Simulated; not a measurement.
# Mn3Si: parallel and opposed starts

A self-consistent run ends on one state, which hangs on the start. Several orders of Mn3Si are therefore started and their energies compared.

Calculated with an electronic-structure code; PBE; plane-wave spin-polarised DFT, collinear, default PAW files, self-consistent single point.

## Step 1: The starting structure

Symmetry: Fm-3m, No. 225, cubic system. Conventional cell: a = 5.722 Å, b = 5.722 Å, c = 5.722 Å, α = 90.00°, β = 90.00°, γ = 90.00°. Mn has 8 Mn at 2.48 Å and 6 Si at 2.86 Å nearest. Nearest to Mn lie 4 Si at 2.48 Å and 4 Mn at 2.48 Å. Si has 14 Mn at 2.48 to 2.86 Å nearest. Farther neighbours are not listed.

## Step 2: Start 1: ferro +++

The density is converged from the given moments; the state reached depends on that start.

All moments start parallel, the simplest order.

File input.yaml:

```yaml
crystal:
  lattice:
    - [0.0, 2.861, 2.861]
    - [2.861, 0.0, 2.861]
    - [2.861, 2.861, 0.0]
  atoms:
    - { symbol: Mn, position: [0.5, 0.5, 0.5], spin: 3.5 }
    - { symbol: Mn, position: [0.25, 0.25, 0.25], spin: 3.5 }
    - { symbol: Mn, position: [0.75, 0.75, 0.75], spin: 3.5 }
    - { symbol: Si, position: [0.0, 0.0, 0.0] }
magnetization:
  spin_polarized: true
kpoints:
  mp_grid: { grid: [10, 10, 10] }
hamiltonian:
  xc: pbe
scf:
  occupations: { method: fermi_dirac, width: 0.1 }
  lower_state_search: "off"
checkpoint:
  write: ground.run
  compress: false
  write_wavefunctions: false
  write_every: 100000
```

Run with:

```
$ dft run input.yaml --threads 2 --pin off --max-ram 5120MiB --backend cpu --events-out ev --progress --plain --runs-dir out
```

Numbers of over 12 decimals in the logs are rounded to 6 here.

Output:

```text
Engine: dft, aarch64-unknown-linux-gnu
Pseudopotentials: kind: paw
Pseudopotential: Mn, paw, valence charge 15, recommended cutoff 420 eV (normal), Mn.paw
Pseudopotential: Si, paw, valence charge 4, recommended cutoff 420 eV (normal), Si.paw
Functional definition: PBE
  parameter kappa = 0.804
  parameter beta = 0.066725
  exchange = pbe_x(kappa = kappa, mu = beta*pi^2/3)
  correlation = pbe_c(beta = beta)
Crystal: 4 atoms, lattice volume = 46.836 Å³
Basis set: ecut = 420 eV, 941 PW (Γ)
Bands: 36, of which v1, the nominal top of the filled ones, is band 25 counted from 1 (24 counted from 0)
Symmetry: 48 space group operations
Space group: Fm-3m (ITA 225), of the structure as read, at distance tolerance 3.6e-5 Å
Magnetic group: BNS 225.116 (UNI 1618), of the structure as read, at distance tolerance 3.6e-5 Å
k-points: 47 of 1000
Non-local potential: Mn, projectors of the file, l = 0: 3, l = 1: 2, l = 2: 3, l = 3: 1
Non-local potential: Si, projectors of the file, l = 0: 2, l = 1: 2, l = 2: 2
PAW form: soft (Blöchl's): semilocal exchange-correlation on the pseudo side does not see the compensation charge
PAW one-centre angular grid: Mn, 590 points (default); XC on 64 Gauss nodes
PAW one-centre angular grid: Si, 110 points (default); XC on 64 Gauss nodes
Initial density: superposition of atomic densities (chi_scale 0.1, normalization cell)
Starting moments: Σ|m| = 10.5 μB on 3 of 4 sites
Initial wavefunctions: pseudopotential atomic-orbital guess
Functional: x = pbe(κ = 0.804, μ = 0.219515), c = pbe(β = 0.066725)
SCF iter   1: F=—  HF=-12332.098576 eV  |F-HF|=—  |Δ(HF+E_count)|=         —  Δρ=7.52e-2 (↑7.52e-2 ↓6.95e-2)  dr2=1.96e0  dr2_m=1.90e0  M=7.486 μB ∫|m|=7.777 μB  β_m=0.30  ethr=3.10e-3  ⟨swp⟩=5.3  Hψ=11856  notcnv=0  defer=2
Mixer restart at iter 1: flushing history
preconditioner: auto → Kerker (q_TF=auto, 2.749 Å⁻¹)  [metal: Δε(μ)=0.014 eV  Ē_g=7.549 eV  σ=0.100 eV  W_gap=0.04  n_scr=14 (ndim 8)  ℏωp=27.1 eV  f_vac=0.000  D(μ)=3.67/eV (n_scr^D=50)]
spin=Collinear: Kerker preconditioning applied to the charge; magnetization (m = ρ↑ − ρ↓) channel mixes plain (no charge-response kernel on spin).
spin-set hold released at iteration 1 (the charge has settled, or the pull on large starting moments outlasts its swing): the magnetisation degrees of freedom join the quasi-Newton model from the next iteration; the mixer history was flushed
SCF iter   2: F=—  HF=-12332.360413 eV  |F-HF|=—  |Δ(HF+E_count)|=   2.62e-1  Δρ=7.89e-2 (↑7.89e-2 ↓6.47e-2)  dr2=2.26e0  dr2_m=1.71e0  M=6.896 μB ∫|m|=7.249 μB  β_m=0.46  ethr=3.10e-3  ⟨swp⟩=2.0  Hψ=4898  notcnv=0  defer=187
SCF iter   3: F=—  HF=-12332.797669 eV  |F-HF|=—  |Δ(HF+E_count)|=   4.37e-1  Δρ=6.66e-2 (↑6.66e-2 ↓6.48e-2)  dr2=5.43e0  dr2_m=7.39e-1  M=6.836 μB ∫|m|=7.115 μB  β_m=0.12  ethr=3.10e-3  ⟨swp⟩=2.7  Hψ=5172  notcnv=0  defer=187
SCF iter   4: F=—  HF=-12332.663055 eV  |F-HF|=—  |Δ(HF+E_count)|=   1.35e-1  Δρ=4.39e-2 (↑4.39e-2 ↓3.97e-2)  dr2=1.04e-1  dr2_m=7.32e-1  M=6.073 μB ∫|m|=6.433 μB  β_m=0.21  ethr=3.10e-3  ⟨swp⟩=2.0  Hψ=4894  notcnv=0  defer=150
SCF iter   5: F=—  HF=-12333.004285 eV  |F-HF|=—  |Δ(HF+E_count)|=   3.41e-1  Δρ=4.02e-2 (↑3.70e-2 ↓4.02e-2)  dr2=2.87e-1  dr2_m=5.69e-1  M=4.519 μB ∫|m|=4.967 μB  β_m=0.30  ethr=2.12e-4  ⟨swp⟩=2.0  Hψ=6356  notcnv=0  defer=150
SCF iter   6: F=—  HF=-12333.063318 eV  |F-HF|=—  |Δ(HF+E_count)|=   5.90e-2  Δρ=4.76e-2 (↑4.13e-2 ↓4.76e-2)  dr2=1.09e0  dr2_m=6.17e-1  M=4.247 μB ∫|m|=4.739 μB  β_m=0.32  ethr=2.12e-4  ⟨swp⟩=2.1  Hψ=4558  notcnv=0  defer=132
SCF iter   7: F=—  HF=-12333.288390 eV  |F-HF|=—  |Δ(HF+E_count)|=   2.25e-1  Δρ=5.39e-2 (↑4.11e-2 ↓5.39e-2)  dr2=1.89e0  dr2_m=5.98e-1  M=3.404 μB ∫|m|=3.869 μB  β_m=0.57  ethr=2.12e-4  ⟨swp⟩=2.4  Hψ=5301  notcnv=0  defer=132
SCF iter   8: F=—  HF=-12333.072725 eV  |F-HF|=—  |Δ(HF+E_count)|=   2.16e-1  Δρ=5.01e-2 (↑4.56e-2 ↓5.01e-2)  dr2=1.47e0  dr2_m=6.75e-1  M=4.261 μB ∫|m|=4.731 μB  β_m=0.83  ethr=2.12e-4  ⟨swp⟩=2.1  Hψ=5350  notcnv=0  defer=122
SCF iter   9: F=—  HF=-12333.174849 eV  |F-HF|=—  |Δ(HF+E_count)|=   1.02e-1  Δρ=5.08e-2 (↑4.17e-2 ↓5.08e-2)  dr2=1.44e0  dr2_m=6.18e-1  M=3.829 μB ∫|m|=4.244 μB  β_m=0.18  ethr=2.12e-4  ⟨swp⟩=2.0  Hψ=4642  notcnv=0  defer=122
[...]
SCF iter  14: F=—  HF=-12333.502327 eV  |F-HF|=—  |Δ(HF+E_count)|=   1.83e-2  Δρ=1.78e-2 (↑1.78e-2 ↓5.56e-3)  dr2=6.58e-2  dr2_m=4.52e-2  M=1.298 μB ∫|m|=3.508 μB  β_m=0.64  ethr=1.38e-4  ⟨swp⟩=2.1  Hψ=6012  notcnv=0  defer=127
SCF iter  15: F=—  HF=-12333.569744 eV  |F-HF|=—  |Δ(HF+E_count)|=   6.74e-2  Δρ=1.20e-2 (↑1.20e-2 ↓5.33e-3)  dr2=1.72e-2  dr2_m=3.07e-2  M=1.054 μB ∫|m|=4.243 μB  β_m=0.82  ethr=1.34e-4  ⟨swp⟩=2.3  Hψ=5538  notcnv=0  defer=126
SCF iter  16: F=—  HF=-12333.592812 eV  |F-HF|=—  |Δ(HF+E_count)|=   2.31e-2  Δρ=1.09e-2 (↑1.09e-2 ↓8.79e-3)  dr2=3.23e-2  dr2_m=3.42e-2  M=1.133 μB ∫|m|=4.037 μB  β_m=0.88  ethr=3.51e-5  ⟨swp⟩=2.0  Hψ=6281  notcnv=0  defer=126
SCF iter  17: F=—  HF=-12333.603268 eV  |F-HF|=—  |Δ(HF+E_count)|=   1.05e-2  Δρ=7.60e-3 (↑7.60e-3 ↓6.28e-3)  dr2=1.94e-2  dr2_m=1.57e-2  M=1.015 μB ∫|m|=4.571 μB  β_m=0.86  ethr=3.51e-5  ⟨swp⟩=2.1  Hψ=5947  notcnv=0  defer=123
SCF iter  18: F=—  HF=-12333.605456 eV  |F-HF|=—  |Δ(HF+E_count)|=   2.19e-3  Δρ=3.91e-3 (↑3.91e-3 ↓2.48e-3)  dr2=6.28e-3  dr2_m=3.01e-3  M=1.024 μB ∫|m|=4.484 μB  β_m=0.93  ethr=3.51e-5  ⟨swp⟩=1.0  Hψ=3628  notcnv=0  defer=123
SCF iter  19: F=—  HF=-12333.605058 eV  |F-HF|=—  |Δ(HF+E_count)|=   3.98e-4  Δρ=3.91e-3 (↑3.91e-3 ↓1.56e-3)  dr2=2.62e-3  dr2_m=3.02e-3  M=1.018 μB ∫|m|=4.564 μB  β_m=0.66  ethr=1.28e-5  ⟨swp⟩=1.6  Hψ=3802  notcnv=0  defer=123
SCF iter  20: F=—  HF=-12333.605654 eV  |F-HF|=—  |Δ(HF+E_count)|=   5.97e-4  Δρ=1.26e-3 (↑1.26e-3 ↓8.31e-4)  dr2=1.17e-4  dr2_m=4.43e-4  M=1.024 μB ∫|m|=4.502 μB  β_m=0.83  ethr=5.35e-6  ⟨swp⟩=1.5  Hψ=3639  notcnv=0  defer=123
SCF iter  21: F=—  HF=-12333.605796 eV  |F-HF|=—  |Δ(HF+E_count)|=   1.42e-4  Δρ=2.32e-4 (↑1.24e-4 ↓2.32e-4)  dr2=1.60e-5  dr2_m=1.13e-5  M=1.029 μB ∫|m|=4.456 μB  β_m=0.82  ethr=2.39e-7  ⟨swp⟩=2.1  Hψ=4805  notcnv=0  defer=123
SCF iter  22: F=—  HF=-12333.605801 eV  |F-HF|=—  |Δ(HF+E_count)|=   4.45e-6  Δρ=1.09e-5 (↑1.09e-5 ↓1.02e-5)  dr2=3.43e-8  dr2_m=3.36e-8  M=1.029 μB ∫|m|=4.463 μB  β_m=0.91  ethr=2.04e-10  ⟨swp⟩=2.0  Hψ=9675  notcnv=0
SCF iter  23: F=-12333.605801 eV  HF=-12333.605801 eV  |F-HF|=4.58e-8  |Δ(HF+E_count)|=   2.32e-8  Δρ=6.52e-6 (↑6.52e-6 ↓6.17e-6)  dr2=4.95e-8  dr2_m=3.47e-9  M=1.029 μB ∫|m|=4.463 μB  ethr=7.00e-11  ⟨swp⟩=1.0  Hψ=9359  notcnv=0
WARN: the starting moments were not kept: 2 of 3 ended reversed and 1 kept their direction, counting a site from 0.1 of the cell's largest site moment. The largest reversed, site 1 (counted from 0, in the order of the report's site_moments_mub), started with +3.5 μB and closes at -8.0e-1 μB in its sphere. The net magnetisation is 1.0e0 μB in size, at most 0.1 of the 10.5 μB that the starting moments add up to as vect [...]
SCF 1 converged in 23 iterations: F = -12333.605801 eV  dr2 = 4.95e-8
  greatest PAW one-centre occupation: 1.000 electrons in one spin orbital (limit 2), on the Mn atom at site 0 (counted from 0), in its partial waves of l = 1
SCF converged after 23 iterations
Magnetization: 1.0286 μB (25.0143 up, 23.9857 down)
Absolute magnetization: 4.4634 μB (∫|ρ↑−ρ↓|, with the PAW one-centre terms)
Spin contamination: 1.3563 ħ² per cell (⟨S²⟩ above its minimum at these occupations)
Per-site moments (μB) at R_I (Å): [(2.555738, 1.022051), (-0.803341, 1.022051), (-0.803341, 1.022051), (0.039466, 1.022051)]
Free energy (F): -12333.605801 eV
Harris-Foulkes:  -12333.605801 eV  (|F-HF|=4.58e-8)
Internal energy: -12333.509997 eV  (E = F + TS)
E sigma→0 (E₀):  -12333.557899 eV
Entropy (-TS):   -0.095804 eV (-23.951 meV/atom)
Fermi energy:    17.266683 eV
--- Per-component energies (eV) ---
  E_band       = -562.418497
  E_kinetic    = 966.464212
  E_local      = -5739.848012  (includes V_loc(G=0)·N_el)
  E_nonlocal   = 743.287276
  E_hartree    = 2426.141608
  E_xc         = -401.506583
  E_vxc        = -490.528538  (∫ρ·V_xc dr)
  E_paw        = -4409.781045  (= ΣΔE_a)
  E_vpaw       = -894.095838  (= ΣTr[D̂ρ^β])
  E_aug_tail   = -0.000021  (compensation charges beyond the density's cutoff)
  E_ewald      = -5918.267432
  E_smearing   = -0.095804  (= −TS)
  E_closure    = 0.000000  (closes the sum)
  Σ components = -12333.605801   (vs F -12333.605801, Δ=0.00e0)
```

The job ended after 7.4 s (2 threads of Arm Neoverse V2, shared host; peak memory 0.38 GiB).

Site moment by atom:

```tsv
atom	site moment (μB)
Mn1	2.56
Mn2	-0.80
Mn3	-0.80
Si4	0.04
```

The run ends ferrimagnetic, with moments up to 2.56 μB; some typed moments turned over.

## Step 3: Start 2: ferri +−−

Opposed moments come next; the k mesh has the same density, so that energies compare.

input.yaml, the sections that differ from step 2:

```yaml
crystal:
  lattice:
    - [0.0, 2.861, 2.861]
    - [2.861, 0.0, 2.861]
    - [2.861, 2.861, 0.0]
  atoms:
    - { symbol: Mn, position: [0.5, 0.5, 0.5], spin: 3.5 }
    - { symbol: Mn, position: [0.25, 0.25, 0.25], spin: -3.5 }
    - { symbol: Mn, position: [0.75, 0.75, 0.75], spin: -3.5 }
    - { symbol: Si, position: [0.0, 0.0, 0.0] }
# magnetization, kpoints, hamiltonian, scf, checkpoint: as in step 2
```

Output:

```text
[...]
Crystal: 4 atoms, lattice volume = 46.836 Å³
Basis set: ecut = 420 eV, 941 PW (Γ)
Bands: 36, of which v1, the nominal top of the filled ones, is band 25 counted from 1 (24 counted from 0)
[... 1 set-up line as in the run before ...]
[...]
k-points: 47 of 1000
[...]
Starting moments: Σ|m| = 10.5 μB on 3 of 4 sites
[...]
iter 1 solved again at ethr=1.91e-3 eV; its pass at ethr=3.10e-3 eV (dr2=9.38e-1 eV) is discarded
[...]
SCF iter  15: F=-12333.605801 eV  HF=-12333.605801 eV  |F-HF|=9.61e-9  |Δ(HF+E_count)|=   3.14e-9  Δρ=2.88e-6 (↑1.98e-6 ↓2.88e-6)  dr2=1.01e-8  dr2_m=4.48e-10  M=1.029 μB ∫|m|=4.463 μB  ethr=2.04e-10  ⟨swp⟩=2.0  Hψ=5497  notcnv=0
SCF 1 converged in 15 iterations: F = -12333.605801 eV  dr2 = 1.01e-8
[...]
SCF converged after 15 iterations
Magnetization: 1.0286 μB (25.0143 up, 23.9857 down)
Absolute magnetization: 4.4633 μB (∫|ρ↑−ρ↓|, with the PAW one-centre terms)
[...]
Per-site moments (μB) at R_I (Å): [(2.555711, 1.022051), (-0.803315, 1.022051), (-0.803315, 1.022051), (0.039461, 1.022051)]
Free energy (F): -12333.605801 eV
[...]
Internal energy: -12333.509993 eV  (E = F + TS)
E sigma→0 (E₀):  -12333.557897 eV
Entropy (-TS):   -0.095808 eV (-23.952 meV/atom)
Fermi energy:    17.266567 eV
[...]
```

Wall time 5.3 s (2 threads); peak memory 0.4 GiB.

Site moment by atom:

```tsv
atom	site moment (μB)
Mn1	2.56
Mn2	-0.80
Mn3	-0.80
Si4	0.04
```

The run ends ferrimagnetic, with moments up to 2.56 μB.

## Step 4: Run 3 (antiferro q=(0,0,1/2) +−+−−+)

Wavevectors q are in fractions of the reciprocal vectors of the first cell as typed.

The cell is doubled to 8 atoms to hold this order.

input.yaml, the sections that differ from step 3:

```yaml
crystal:
  lattice:
    - [0.0, 2.861, 2.861]
    - [2.861, 0.0, 2.861]
    - [5.722, 5.722, 0.0]
  atoms:
    - { symbol: Mn, position: [0.5, 0.5, 0.25], spin: 3.5 }
    - { symbol: Mn, position: [0.5, 0.5, 0.75], spin: -3.5 }
    - { symbol: Mn, position: [0.25, 0.25, 0.125], spin: 3.5 }
    - { symbol: Mn, position: [0.25, 0.25, 0.625], spin: -3.5 }
    - { symbol: Mn, position: [0.75, 0.75, 0.375], spin: -3.5 }
    - { symbol: Mn, position: [0.75, 0.75, 0.875], spin: 3.5 }
    - { symbol: Si, position: [0.0, 0.0, 0.0] }
    - { symbol: Si, position: [0.0, 0.0, 0.5] }
kpoints:
  mp_grid: { grid: [10, 10, 5] }
# magnetization, hamiltonian, scf, checkpoint: as in step 3
```

Output:

```text
[...]
Crystal: 8 atoms, lattice volume = 93.673 Å³
Basis set: ecut = 420 eV, 1853 PW (Γ)
Bands: 72, of which v1, the nominal top of the filled ones, is band 49 counted from 1 (48 counted from 0)
Symmetry: 6 space group operations
[...]
k-points: 58 of 500 (time reversal used)
[...]
Starting moments: Σ|m| = 21 μB on 6 of 8 sites
[...]
Per-site moments (μB) at R_I (Å): [(2.277755, 1.022051), (-2.277755, 1.022051), (-0.524761, 1.022051), (0.524761, 1.022051), (-0.524829, 1.022051), (0.524829, 1.022051), (1.0869368195261145e-7, 1.022051), (-1.0869368195352163e-7, 1.022051)]
Free energy (F): -24667.152921 eV
[...]
Internal energy: -24666.910059 eV  (E = F + TS)
E sigma→0 (E₀):  -24667.031490 eV
Entropy (-TS):   -0.242862 eV (-30.358 meV/atom)
Fermi energy:    17.124800 eV
[...]
[key lines of the parts left out:]
SCF converged after 23 iterations
Magnetization: 0.0000 μB (49.0000 up, 49.0000 down)
```

It took 35 s on 2 threads; peak memory 0.67 GiB; 70 s of CPU time.

Site moment by atom:

```tsv
atom	site moment (μB)
Mn1	2.28
Mn2	-2.28
Mn3	-0.52
Mn4	0.52
Mn5	-0.52
Mn6	0.52
Si7	0.00
Si8	0.00
```

The run ends antiferromagnetic, with moments up to 2.28 μB; some typed moments turned over, 7.34 meV an atom above the first run in free energy.

## Step 5: Start 4: antiferro q=(0,0,1/2) +−−+−+

A self-consistent run from these starting moments shows which magnetic state they lead to.

This order needs a doubled cell of 8 atoms.

input.yaml, as its differences from that of step 4:

```diff
@@ -8,4 +8,4 @@
     - { symbol: Mn, position: [0.5, 0.5, 0.75], spin: -3.5 }
-    - { symbol: Mn, position: [0.25, 0.25, 0.125], spin: 3.5 }
-    - { symbol: Mn, position: [0.25, 0.25, 0.625], spin: -3.5 }
+    - { symbol: Mn, position: [0.25, 0.25, 0.125], spin: -3.5 }
+    - { symbol: Mn, position: [0.25, 0.25, 0.625], spin: 3.5 }
     - { symbol: Mn, position: [0.75, 0.75, 0.375], spin: -3.5 }
```

Output:

```text
[...]
Crystal: 8 atoms, lattice volume = 93.673 Å³
Basis set: ecut = 420 eV, 1853 PW (Γ)
Bands: 72, of which v1, the nominal top of the filled ones, is band 49 counted from 1 (48 counted from 0)
Symmetry: 12 space group operations
[...]
k-points: 58 of 500
[...]
Starting moments: Σ|m| = 21 μB on 6 of 8 sites
[...]
Per-site moments (μB) at R_I (Å): [(2.277736, 1.022051), (-2.277736, 1.022051), (-0.524712, 1.022051), (0.524712, 1.022051), (-0.524712, 1.022051), (0.524712, 1.022051), (-1.2095936403788478e-17, 1.022051), (1.1186587208019617e-17, 1.022051)]
Free energy (F): -24667.152921 eV
[...]
Internal energy: -24666.910051 eV  (E = F + TS)
E sigma→0 (E₀):  -24667.031486 eV
Entropy (-TS):   -0.242871 eV (-30.359 meV/atom)
Fermi energy:    17.124754 eV
[...]
[key lines of the parts left out:]
SCF converged after 15 iterations
Magnetization: 0.0000 μB (49.0000 up, 49.0000 down)
```

The job ended after 14 s (2 threads; peak memory 0.72 GiB).

The run ends antiferromagnetic, with moments up to 2.28 μB, 7.34 meV an atom above the first run in free energy.

## Step 6: Start 5: antiferro q=(0,0,1/2) +−+−+−

This order needs a doubled cell of 8 atoms.

input.yaml, the sections that differ from step 5:

```yaml
crystal:
  lattice:
    - [0.0, 2.861, 2.861]
    - [2.861, 0.0, 2.861]
    - [5.722, 5.722, 0.0]
  atoms:
    - { symbol: Mn, position: [0.5, 0.5, 0.25], spin: 3.5 }
    - { symbol: Mn, position: [0.5, 0.5, 0.75], spin: -3.5 }
    - { symbol: Mn, position: [0.25, 0.25, 0.125], spin: 3.5 }
    - { symbol: Mn, position: [0.25, 0.25, 0.625], spin: -3.5 }
    - { symbol: Mn, position: [0.75, 0.75, 0.375], spin: 3.5 }
    - { symbol: Mn, position: [0.75, 0.75, 0.875], spin: -3.5 }
    - { symbol: Si, position: [0.0, 0.0, 0.0] }
    - { symbol: Si, position: [0.0, 0.0, 0.5] }
# magnetization, kpoints, hamiltonian, scf, checkpoint: as in step 5
```

Output:

```text
[...]
Crystal: 8 atoms, lattice volume = 93.673 Å³
Basis set: ecut = 420 eV, 1853 PW (Γ)
Bands: 72, of which v1, the nominal top of the filled ones, is band 49 counted from 1 (48 counted from 0)
[... 1 set-up line as in the run before ...]
[...]
k-points: 58 of 500
[...]
Starting moments: Σ|m| = 21 μB on 6 of 8 sites
[...]
Per-site moments (μB) at R_I (Å): [(2.277871, 1.022051), (-2.277871, 1.022051), (-0.525055, 1.022051), (0.525055, 1.022051), (-0.525055, 1.022051), (0.525055, 1.022051), (-3.026569830381954e-17, 1.022051), (2.935756300452105e-17, 1.022051)]
Free energy (F): -24667.152921 eV
[...]
Internal energy: -24666.910075 eV  (E = F + TS)
E sigma→0 (E₀):  -24667.031498 eV
Entropy (-TS):   -0.242847 eV (-30.356 meV/atom)
Fermi energy:    17.124872 eV
[...]
[key lines of the parts left out:]
SCF converged after 20 iterations
Magnetization: 0.0000 μB (49.0000 up, 49.0000 down)
```

Elapsed: 25 s, on 2 threads; peak memory 0.73 GiB.

The run ends antiferromagnetic, with moments up to 2.28 μB; some typed moments turned over, 7.34 meV an atom above the first run in free energy.

## Step 7: Ranking

Lowest of the starts tried; no proof of the ground state; «order kept» is no where a typed moment turned over or fell under 0.15 μB. Ranking, by row:

```tsv
typed order	final state	order kept	energy over the lowest (meV an atom)	energy (meV a magnetic atom)	largest moment (μB)	net moment (μB a cell)	atoms
ferri +--	ferrimagnetic	yes	0	0	2.556	1.029	4
ferro +++	ferrimagnetic	no	0	0	2.556	1.029	4
antiferro q=(0,0,1/2) +--+-+	antiferromagnetic	yes	7.335	9.78	2.278	0	8
antiferro q=(0,0,1/2) +-+-+-	antiferromagnetic	no	7.335	9.78	2.278	0	8
antiferro q=(0,0,1/2) +-+--+	antiferromagnetic	no	7.335	9.78	2.278	0	8
```

## Step 8: Outcome

- lowest state found: ferrimagnetic (typed ferri +−−)
- largest site moment in that state: 2.56 μB
- net moment a cell in that state: 1.03 μB
- next state: antiferromagnetic, 9.78 meV a magnetic atom higher

Of the runs that finished, the ferrimagnetic state from the start «ferri +−−» lies lowest, with moments up to 2.56 μB, 9.8 meV a magnetic atom below the next, an antiferromagnetic state. 3 of 5 starts lost or turned typed moments, so their energies belong to the state reached, not the one typed. A coupling run on the lowest state with moments reads a negative rotation (-66 meV a cell at q = (0.00, 0.00, -0.50) of its cell, a point of a coarse mesh), so another order, collinear or not, may lie lower; for orders in the ranking the self-consistent energies outweigh this reading. These are free energies at a smearing of 0.1 eV; extrapolated to zero width the step to the next state is 14.1 meV a magnetic atom.

Caveats: Only free energies at a smearing of 0.1 eV are compared; with states at the Fermi level the differences shift at zero width. Only 2 distinct end states were reached, which is no proof of the ground state: further patterns and wavevectors are not in the ranking. The cell is a database entry; whether it is the phase that this substance takes at low temperature was not checked, so the results belong to this structure alone. The program's own search for lower states was off in the run that this rests on.

[Logs and program files are shortened in this print: banners, set-up blocks, solver, clock and traceback lines can be left out without a mark of their own.]

[Logs are printed without paths, hosts, clocks, repeated set-up lines and the standing remarks that a program may print on its own settings, such as how far it seeks lower states.]

[Hosts, paths, dates, database ids (printed as entryN), source tags and the programs' standing remarks are cut or masked in the printed files.]

[Where a cell is said to come from a database of computed structures, the database is the Materials Project.]
